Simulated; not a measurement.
# H_O (+1) in a 96-atom cell of HfO2 (P2_1/c)

Aim: the structure, spin and electronic states of H_O in HfO2 (P2_1/c) with charge +1. The model is a cell of 96 host atoms with 1 O taken out and 1 H put in.

Method: plane-wave PAW DFT, r2SCAN; relaxation and single points of a defect supercell at fixed charge in a uniform background.

**1. Starting point**

The cell holds 96 atoms: 32 Hf, 63 O and 1 H. Cell: a = 10.229 Å, b = 10.363 Å, c = 10.593 Å, α = 90.0°, β = 99.5°, γ = 90.0°. It derives from HfO2 (space group P2_1/c). Nearest the centre at fractional (0.535, 0.583, 0.422): H84 at 0.00 Å, Hf73 at 2.04 Å, Hf2 at 2.05 Å, Hf88 at 2.14 Å, O91 at 2.53 Å, O22 at 2.57 Å, O93 at 2.79 Å, O81 at 2.79 Å. The cell carries charge +1.

The host's dielectric constants go in as inputs: principal values (4.69, 5.07, 5.10) for the electrons alone, principal values (14.94, 18.84, 20.97) with the ions, from a response run on this crystal (DFPT, PBEsol) at that run's own cell.

The cell's shortest repeat is 10.2 Å.

**2. Relaxing the atoms, r2SCAN**

Each atom starts 0.05 Å or so off its site in a random direction. Forces are taken at one point at (¼, ¼, ¼). The cell holds 1 electron fewer than the neutral one, with a uniform background that keeps it neutral on the whole.

qp1.relax/input.yaml

```yaml
crystal:
  lattice:
    - [5.1147261, 0.0, 0.00439019]
    - [0.0, 5.18131446, 0.0]
    - [-0.87521973, 0.0, 5.22383692]
  atoms:
    - { symbol: Hf, position: [0.27617736, 0.45817268, 0.70826145] }
    - { symbol: Hf, position: [0.72382264, 0.95817268, 0.79173855] }
    - { symbol: Hf, position: [0.72382264, 0.54182732, 0.29173855] }
    - { symbol: Hf, position: [0.27617736, 0.04182732, 0.20826145] }
    - { symbol: O, position: [0.44799702, 0.74237159, 0.97842199] }
    - { symbol: O, position: [0.55200298, 0.24237159, 0.52157801] }
    - { symbol: O, position: [0.55200298, 0.25762841, 0.02157801] }
    - { symbol: O, position: [0.44799702, 0.75762841, 0.47842199] }
    - { symbol: O, position: [0.06994267, 0.3334755, 0.34426316] }
    - { symbol: O, position: [0.93005733, 0.8334755, 0.15573684] }
    - { symbol: O, position: [0.93005733, 0.6665245, 0.65573684] }
    - { symbol: O, position: [0.06994267, 0.1665245, 0.84426316] }
  supercell: [2, 2, 2]
  defects: [{ substitution: { at: 83, symbol: H } }]
total_charge: 1
basis:
  ecutwfc: 500
  xc_grid: 2
hamiltonian:
  xc: r2scan
  pseudopotentials: { kind: paw, paw: { folder: soft_1 } }
kpoints:
  mp_grid: { grid: [1, 1, 1], shift: [0.25, 0.25, 0.25] }
scf:
  occupations: { method: fixed }
  max_iter: 100
output:
  forces: true
  charged_corrections:
    epsilon: [[5.04, 0.0, 0.14], [0.0, 5.07, 0.0], [0.14, 0.0, 4.75]]
    static_epsilon: [[20.65, 0.0, 1.35], [0.0, 18.84, 0.0], [1.35, 0.0, 15.26]]
relax:
  f_tol: 0.02
  max_steps: 80
  random_displacement: { amplitude: 0.05, seed: 2562 }
checkpoint:
  write: "../qp1.relax.run"
  compress: false
  write_wavefunctions: true
  write_every: 100000
```

Launch:

```console
$ dft run input.yaml --threads 5 --pin off --max-ram 37683MiB --backend cuda --events-out ev --progress --plain --runs-dir out
```

Numbers of over 12 decimals in the logs are rounded to 6 here.

The log of the run:

```text
[... repeated set-up lines and file paths are left out, and long positions are rounded to six places ...]
Engine: dft, x86_64-unknown-linux-gnu
Pseudopotentials: kind: paw
Pseudopotential: Hf, paw, valence charge 26, recommended cutoff 500 eV (meta_gga), soft_1/Hf.paw
Pseudopotential: O, paw, valence charge 6, recommended cutoff 500 eV (meta_gga), soft_1/O.paw
Pseudopotential: H, paw, valence charge 1, recommended cutoff 500 eV (meta_gga), soft_1/H.paw
Functional definition: r2SCAN
  parameter k0 = 0.174
  parameter k1 = 0.065
  parameter a1 = 4.9479
  exchange = r2scan_x(k0 = k0, k1 = k1, a1 = a1)
  correlation = r2scan_c
device memory: the entry about to start is reckoned to put 7.3 GiB on a device that reports 17.1 GiB free
GPU FFT provider: cuFFT
GPU libraries: cuBLAS 13.8.2, cuFFT 12.4.0, cuSOLVER 12.3.4
Crystal: 96 atoms, lattice volume = 1107.655 Å³
Basis set: ecut = 500 eV, 28081 PW (Γ), exchange–correlation on 150×160×160 points (8 copies of the dense FFT grid, shifted against one another)
Bands: 726, of which v1, the nominal top of the filled ones, is band 605 counted from 1 (604 counted from 0)
Symmetry: 1 space group operations
k-points: 1
Non-local potential: Hf, projectors of the file, l = 0: 3, l = 1: 2, l = 2: 2, l = 3: 3
Non-local potential: O, projectors of the file, l = 0: 2, l = 1: 2, l = 2: 1
Non-local potential: H, projectors of the file, l = 0: 2, l = 1: 1
PAW form: soft (Blöchl's): semilocal exchange-correlation on the pseudo side does not see the compensation charge
PAW frozen core: Hf, regenerated for the run's functional (the file was generated under x = pbe(κ = 0.804, μ = 0.219515), c = pbe(β = 0.066725))
PAW frozen core: O, regenerated for the run's functional (the file was generated under x = pbe(κ = 0.804, μ = 0.219515), c = pbe(β = 0.066725))
PAW one-centre angular grid: Hf, 974 points (default); XC on 224 Gauss nodes
PAW one-centre angular grid: O, 302 points (default); XC on 160 Gauss nodes
PAW one-centre angular grid: H, 302 points (default); XC on 160 Gauss nodes
Initial density: superposition of atomic densities (chi_scale 0.1, normalization cell, long waves kept (reshape's long-wave potential 0.26 eV rms))
Initial wavefunctions: pseudopotential atomic-orbital guess
GPU buffer pool allocated for 480000 grid points (all kernels)
GPU transforms: local potential: pruned to the plane-wave sphere, on 75×75×80; band sums: pruned to the plane-wave sphere, on 75×80×80
Functional: x = r2scan, c = r2scan; τ floored in thin density (d = 2e-4 eV/Å³)
SCF iter   1: F=—  HF=-539540.944439 eV  |F-HF|=—  |Δ(HF+E_count)|=         —  Δρ=9.30e-2  dr2=7.82e1  dr2_τ=5.03e0  ethr=3.10e-3  ⟨swp⟩=5.0  Hψ=1949  notcnv=0  defer=118
preconditioner: auto → Resta (q_TF=auto, 2.769 Å⁻¹)  ε∞=4.5  [insulator: Δε(μ)=3.002 eV  Ē_g=20.099 eV  n_scr=410 (ndim 8)  ℏωp=37.8 eV  f_vac=0.008  ε∞_Penn≈4.5]
SCF iter   2: F=—  HF=-539529.898149 eV  |F-HF|=—  |Δ(HF+E_count)|=    1.10e1  Δρ=4.58e-2  dr2=2.08e1  dr2_τ=1.42e0  ethr=3.10e-3  ⟨swp⟩=3.0  Hψ=1419  notcnv=0  defer=119
SCF iter   3: F=—  HF=-539528.268971 eV  |F-HF|=—  |Δ(HF+E_count)|=    1.63e0  Δρ=2.35e-2  dr2=5.46e0  dr2_τ=5.18e-1  ethr=1.72e-3  ⟨swp⟩=2.0  Hψ=1240  notcnv=0  defer=116
SCF iter   4: F=—  HF=-539527.150621 eV  |F-HF|=—  |Δ(HF+E_count)|=    1.12e0  Δρ=7.94e-3  dr2=4.78e-1  dr2_τ=3.94e-2  ethr=4.51e-4  ⟨swp⟩=3.0  Hψ=1223  notcnv=0  defer=118
SCF iter   5: F=—  HF=-539527.373955 eV  |F-HF|=—  |Δ(HF+E_count)|=   2.23e-1  Δρ=3.90e-3  dr2=1.60e-1  dr2_τ=2.23e-2  ethr=3.95e-5  ⟨swp⟩=2.0  Hψ=1089  notcnv=0  defer=119
SCF iter   6: F=—  HF=-539527.329836 eV  |F-HF|=—  |Δ(HF+E_count)|=   4.41e-2  Δρ=7.29e-4  dr2=6.68e-3  dr2_τ=6.80e-4  ethr=1.32e-5  ⟨swp⟩=2.0  Hψ=1217  notcnv=0  defer=119
SCF iter   7: F=—  HF=-539527.323193 eV  |F-HF|=—  |Δ(HF+E_count)|=   6.64e-3  Δρ=4.13e-4  dr2=1.81e-3  dr2_τ=1.77e-4  ethr=5.52e-7  ⟨swp⟩=2.0  Hψ=1333  notcnv=0  defer=119
SCF iter   8: F=—  HF=-539527.323511 eV  |F-HF|=—  |Δ(HF+E_count)|=   3.17e-4  Δρ=2.44e-4  dr2=5.04e-4  dr2_τ=6.57e-5  ethr=1.50e-7  ⟨swp⟩=2.0  Hψ=1216  notcnv=0  defer=119
SCF iter   9: F=—  HF=-539527.323006 eV  |F-HF|=—  |Δ(HF+E_count)|=   5.05e-4  Δρ=6.64e-5  dr2=4.53e-5  dr2_τ=4.18e-6  ethr=4.16e-8  ⟨swp⟩=3.0  Hψ=1438  notcnv=0  defer=119
SCF iter  10: F=—  HF=-539527.323025 eV  |F-HF|=—  |Δ(HF+E_count)|=   1.89e-5  Δρ=3.65e-5  dr2=1.24e-5  dr2_τ=1.76e-6  ethr=8.26e-10  ⟨swp⟩=5.0  Hψ=2574  notcnv=0
SCF iter  11: F=-539527.323024 eV  HF=-539527.323024 eV  |F-HF|=1.31e-7  |Δ(HF+E_count)|=   6.43e-7  Δρ=1.08e-5  dr2=8.96e-7  dr2_τ=9.68e-8  ethr=8.26e-10  ⟨swp⟩=4.0  Hψ=2434  notcnv=0
SCF 1 converged in 11 iterations: F = -539527.323024 eV  dr2 = 8.96e-7
  greatest PAW one-centre occupation: 0.999 electrons in one spin orbital (limit 2), on the Hf atom at site 36 (counted from 0), in its partial waves of l = 3
relax step   1: F+E_penalty+E_count = -539527.32302402 eV  Δ(F+E_penalty+E_count) = +0.000e0 eV  max|allowed force component| = 1.958e0 eV/Å  Δτ_max = 0.0000 Å  (11 SCF iters, dr2 threshold 1.00e-5 eV, accepted)
[... the SCF cycles and remarks between the steps are left out from here to the last step ...]
relax step   2: F+E_penalty+E_count = -539528.63634951 eV  Δ(F+E_penalty+E_count) = -1.313e0 eV  max|allowed force component| = 1.924e0 eV/Å  Δτ_max = 0.1946 Å  (7 SCF iters, dr2 threshold 1.00e-4 eV, accepted)
relax step   3: F+E_penalty+E_count = -539529.54603398 eV  Δ(F+E_penalty+E_count) = -9.097e-1 eV  max|allowed force component| = 5.069e-1 eV/Å  Δτ_max = 0.1949 Å  (6 SCF iters, dr2 threshold 1.00e-4 eV, accepted)
relax step   4: F+E_penalty+E_count = -539529.64133996 eV  Δ(F+E_penalty+E_count) = -9.531e-2 eV  max|allowed force component| = 5.601e-1 eV/Å  Δτ_max = 0.1641 Å  (7 SCF iters, dr2 threshold 1.78e-5 eV, accepted)
relax step   5: F+E_penalty+E_count = -539529.75158102 eV  Δ(F+E_penalty+E_count) = -1.102e-1 eV  max|allowed force component| = 1.486e-1 eV/Å  Δτ_max = 0.1093 Å  (6 SCF iters, dr2 threshold 2.18e-5 eV, accepted)
relax step   6: F+E_penalty+E_count = -539529.76020042 eV  Δ(F+E_penalty+E_count) = -8.619e-3 eV  max|allowed force component| = 5.003e-2 eV/Å  Δτ_max = 0.0420 Å  (7 SCF iters, dr2 threshold 1.56e-6 eV, accepted)
relax step   7: F+E_penalty+E_count = -539529.76154984 eV  Δ(F+E_penalty+E_count) = -1.349e-3 eV  max|allowed force component| = 2.563e-2 eV/Å  Δτ_max = 0.0127 Å  (8 SCF iters, accepted)
SCF iter   1: F=—  HF=-539529.754575 eV  |F-HF|=—  |Δ(HF+E_count)|=         —  Δρ=2.34e-4  dr2=3.95e-4  dr2_τ=3.47e-3  ethr=5.03e-7  ⟨swp⟩=4.0  Hψ=1570  notcnv=0  defer=119
SCF iter   2: F=—  HF=-539529.754967 eV  |F-HF|=—  |Δ(HF+E_count)|=   3.92e-4  Δρ=1.22e-4  dr2=1.05e-4  dr2_τ=6.58e-6  ethr=3.26e-8  ⟨swp⟩=2.0  Hψ=1412  notcnv=0  defer=117
SCF iter   3: F=—  HF=-539529.761663 eV  |F-HF|=—  |Δ(HF+E_count)|=   6.70e-3  Δρ=3.05e-5  dr2=7.47e-6  dr2_τ=7.10e-7  ethr=8.66e-9  ⟨swp⟩=2.0  Hψ=1212  notcnv=0  defer=117
SCF iter   4: F=—  HF=-539529.761666 eV  |F-HF|=—  |Δ(HF+E_count)|=   2.53e-6  Δρ=1.26e-5  dr2=1.43e-6  dr2_τ=1.94e-7  ethr=6.17e-10  ⟨swp⟩=2.0  Hψ=1214  notcnv=0  defer=117
SCF iter   5: F=—  HF=-539529.761664 eV  |F-HF|=—  |Δ(HF+E_count)|=   1.14e-6  Δρ=4.51e-6  dr2=1.81e-7  dr2_τ=2.16e-8  ethr=1.18e-10  ⟨swp⟩=3.0  Hψ=1220  notcnv=0  defer=117
SCF iter   6: F=-539529.761665 eV  HF=-539529.761664 eV  |F-HF|=1.14e-8  |Δ(HF+E_count)|=   8.61e-9  Δρ=2.53e-6  dr2=5.12e-8  dr2_τ=4.26e-9  ethr=8.26e-12  ⟨swp⟩=5.0  Hψ=2507  notcnv=0
SCF 8 converged in 6 iterations: F = -539529.761665 eV  dr2 = 5.12e-8
relax step   8: F+E_penalty+E_count = -539529.76166451 eV  Δ(F+E_penalty+E_count) = -1.147e-4 eV  max|allowed force component| = 1.215e-2 eV/Å  Δτ_max = 0.0060 Å  (6 SCF iters, accepted)
NSCF: frozen V_eff on 1 k-points
the band table was solved once a step of the walk had ended and its energy, with any forces and stress, was formed, with the checks that follow a solve (3051 applications of the Hamiltonian). They found nothing against the state; [...]
iter 1 solved again at ethr=4.26e-12 eV; its pass at ethr=3.10e-3 eV (dr2=5.15e-8 eV) is discarded
SCF iter   1: F=—  HF=-539529.761664 eV  |F-HF|=—  |Δ(HF+E_count)|=         —  Δρ=2.53e-6  dr2=5.13e-8  dr2_τ=4.26e-9  ethr=4.26e-12  ⟨swp⟩=2.0  Hψ=2619  notcnv=0
SCF iter   2: F=-539529.761664 eV  HF=-539529.761664 eV  |F-HF|=7.57e-9  |Δ(HF+E_count)|=   1.35e-8  Δρ=1.48e-6  dr2=2.07e-8  dr2_τ=9.37e-10  ethr=4.24e-12  ⟨swp⟩=4.0  Hψ=1941  notcnv=0
SCF 9 converged in 2 iterations: F = -539529.761664 eV  dr2 = 2.07e-8
NSCF: frozen V_eff on 1 k-points
the band table was solved once a step of the walk had ended and its energy, with any forces and stress, was formed, with the checks that follow a solve (2264 applications of the Hamiltonian). They found nothing against the state; [...]
SCF converged after 2 iterations
Free energy (F): -539529.761664 eV
Harris-Foulkes:  -539529.761664 eV  (|F-HF|=7.57e-9)
Internal energy: -539529.761664 eV  (E = F + TS)
E sigma→0 (E₀):  -539529.761664 eV
Fermi energy:    12.438166 eV
--- Per-component energies (eV) ---
  E_band       = -2353.971466
  E_kinetic    = 23679.859326
  E_local      = -237201.609145  (includes V_loc(G=0)·N_el)
  E_nonlocal   = 5216.441455
  E_hartree    = 112775.538471
  E_xc         = -12557.682694
  E_vxc        = -15439.566746  (∫ρ·V_xc dr)
  E_paw        = -257532.853505  (= ΣΔE_a)
  E_vpaw       = -5013.654053  (= ΣTr[D̂ρ^β])
  E_aug_tail   = 0.019764  (compensation charges beyond the density's cutoff)
  E_vtau       = 853.462387  (kinetic-family band-sum trace: ∫τ·v_τ [+ j·A + Jᵃ·Aᵃ] dr)
  E_ewald      = -173917.752777
  E_core_change = 8.277441  (= ΣΔE_core)
  E_smearing   = -0.000000  (= −TS)
  E_closure    = 0.000000  (closes the sum)
  E_deformation_potential = 22.128468  (in the stress; not in F)
  Σ components = -539529.761664   (vs F -539529.761664, Δ=0.00e0)
--- Forces (eV/Å), atoms counted from 1 ---
  atom   1  Hf     0.00761821    -0.00310555     0.00487165
  atom   2  Hf     0.00980645     0.00525662     0.00319587
  [... 8 atoms left out ...]
  atom  11  O      0.00075579    -0.00452492    -0.00224626
  [... 10 atoms left out ...]
  atom  22  O     -0.00454965    -0.00137395     0.00137921
  [... 12 atoms left out ...]
  atom  35  O     -0.00311899     0.00045301    -0.00614322
  [... 37 atoms left out ...]
  atom  73  Hf     0.00130909     0.00647877     0.00213252
  [... 7 atoms left out ...]
  atom  81  O      0.00077913    -0.00074825    -0.00607768
  [... 2 atoms left out ...]
  atom  84  H     -0.00637346    -0.00447208     0.00196861
  [... 3 atoms left out ...]
  atom  88  Hf    -0.00444185     0.01218029    -0.00138050
  [... 2 atoms left out ...]
  atom  91  O      0.00505196     0.00018214    -0.00148576
  [... 1 atom left out ...]
  atom  93  O      0.00027116    -0.00170683    -0.00187602
  [... 3 atoms left out ...]
  max |Σ_I F_I| component: 1.05e-3 eV/Å
--- Charged-cell corrections in eV (Makov–Payne, q = +1.000 e, ε = [[20.650, 0.000, 1.350], [0.000, 18.840, 0.000], [1.350, 0.000, 15.260]]) ---
  F (periodic)     = -539529.761664  (uncorrected; the corrections below are reported, never added to it)
  E_corr1          = +0.108513  (monopole, q²α_M/2ε̄L, of the cell on which ε is isotropic)
  F Makov-Payne    = -539529.653151  (F + E_corr1; no measured alignment; for a localised charge, not one spread in a band: unchecked)
  no potential alignment in this run, which stands beside a crystal: run the host's input off dft write-host-input, and read the two finished runs by dft place-levels (neither reads a slab, a wire or a sheet, whose cell leaves a vacuum)
--- Band table (eV) ---
  k-point 0: bands = ["-49.6505", "-49.5596", "-49.5046", "-49.4668", [... 718 left out ...] "21.7403", "21.7731", "21.7912", "21.8141"]
--- Relaxed structure (8 steps of the walk, 8 accepted, 0 SCFs on fresh bases) ---
  F+E_penalty+E_count = -539529.76166451 eV   max|allowed force component| = 1.215e-2 eV/Å
  atoms:
    - { symbol: Hf, position: [0.137485, 0.226756, 0.353563] }
    - { symbol: Hf, position: [0.354275, 0.475093, 0.394944] }
    [... 8 atoms left out ...]
    - { symbol: O, position: [0.468176, 0.340866, 0.325808] }
    [... 10 atoms left out ...]
    - { symbol: O, position: [0.465871, 0.418711, 0.572360] }
    [... 12 atoms left out ...]
    - { symbol: O, position: [0.465857, 0.827825, 0.333038] }
    [... 37 atoms left out ...]
    - { symbol: Hf, position: [0.642952, 0.734967, 0.351440] }
    [... 7 atoms left out ...]
    - { symbol: O, position: [0.533223, 0.658958, 0.181063] }
    [... 2 atoms left out ...]
    - { symbol: H, position: [0.530274, 0.583657, 0.425048] }
    [... 3 atoms left out ...]
    - { symbol: Hf, position: [0.640762, 0.517205, 0.608556] }
    [... 2 atoms left out ...]
    - { symbol: O, position: [0.763166, 0.629491, 0.506894] }
    [... 1 atom left out ...]
    - { symbol: O, position: [0.535517, 0.665751, 0.668426] }
    [... 3 atoms left out ...]
```

Run time: 27 s. Hardware: 1 × NVIDIA H100 80GB HBM3 with 5 threads of AMD EPYC 7R13 (Zen 3), shared host; peak memory 2.7 GiB; 36 s of CPU time.

Relaxation path:

```tsv
step	energy less that of the first step (eV)	largest force component (eV/Å)
1	0.0000	1.9583
2	-1.3133	1.9237
3	-2.2230	0.5069
4	-2.3183	0.5601
5	-2.4286	0.1486
6	-2.4372	0.0500
7	-2.4385	0.0256
8	-2.4386	0.0122
```

The atoms that moved most (Å, from the sites as typed, ahead of the random displacement, the mean shift of all atoms taken out):

```tsv
atom	dx	dy	dz	length
O91	-0.127	0.008	-0.042	0.134
O81	-0.036	-0.080	0.092	0.127
Hf2	-0.079	-0.040	-0.011	0.090
O11	0.033	0.080	-0.023	0.089
Hf73	0.052	0.062	-0.030	0.086
O35	-0.003	-0.055	0.052	0.076
O22	0.016	0.022	-0.059	0.065
H84	-0.056	0.005	0.029	0.063
```

The largest force component ends at 0.0122 eV/Å, within the tolerance of 0.02 eV/Å. The energy fell by 2.44 eV, counted from the randomly displaced start.

Neighbours of H84 at the end:

```tsv
atom	distance (Å)
Hf2	2.102
Hf73	2.166
Hf88	2.193
O91	2.444
O22	2.476
O81	2.705
O93	2.707
O35	2.752
O11	2.760
```

(Part 1 of 2 ends here.)

[Logs are printed without paths, hosts, clocks, repeated set-up lines and the standing remarks that a program may print on its own settings, such as how far it seeks lower states.]

[Hosts, paths, dates, database ids (printed as entryN), source tags and the programs' standing remarks are cut or masked in the printed files.]

[A defect's name tells the site on which it was built; relaxed atoms can leave that site.]

[For some hosts the program warned that the k-mesh of the response run may be too coarse for force constants and the static dielectric constant; such warnings are not shown here.]
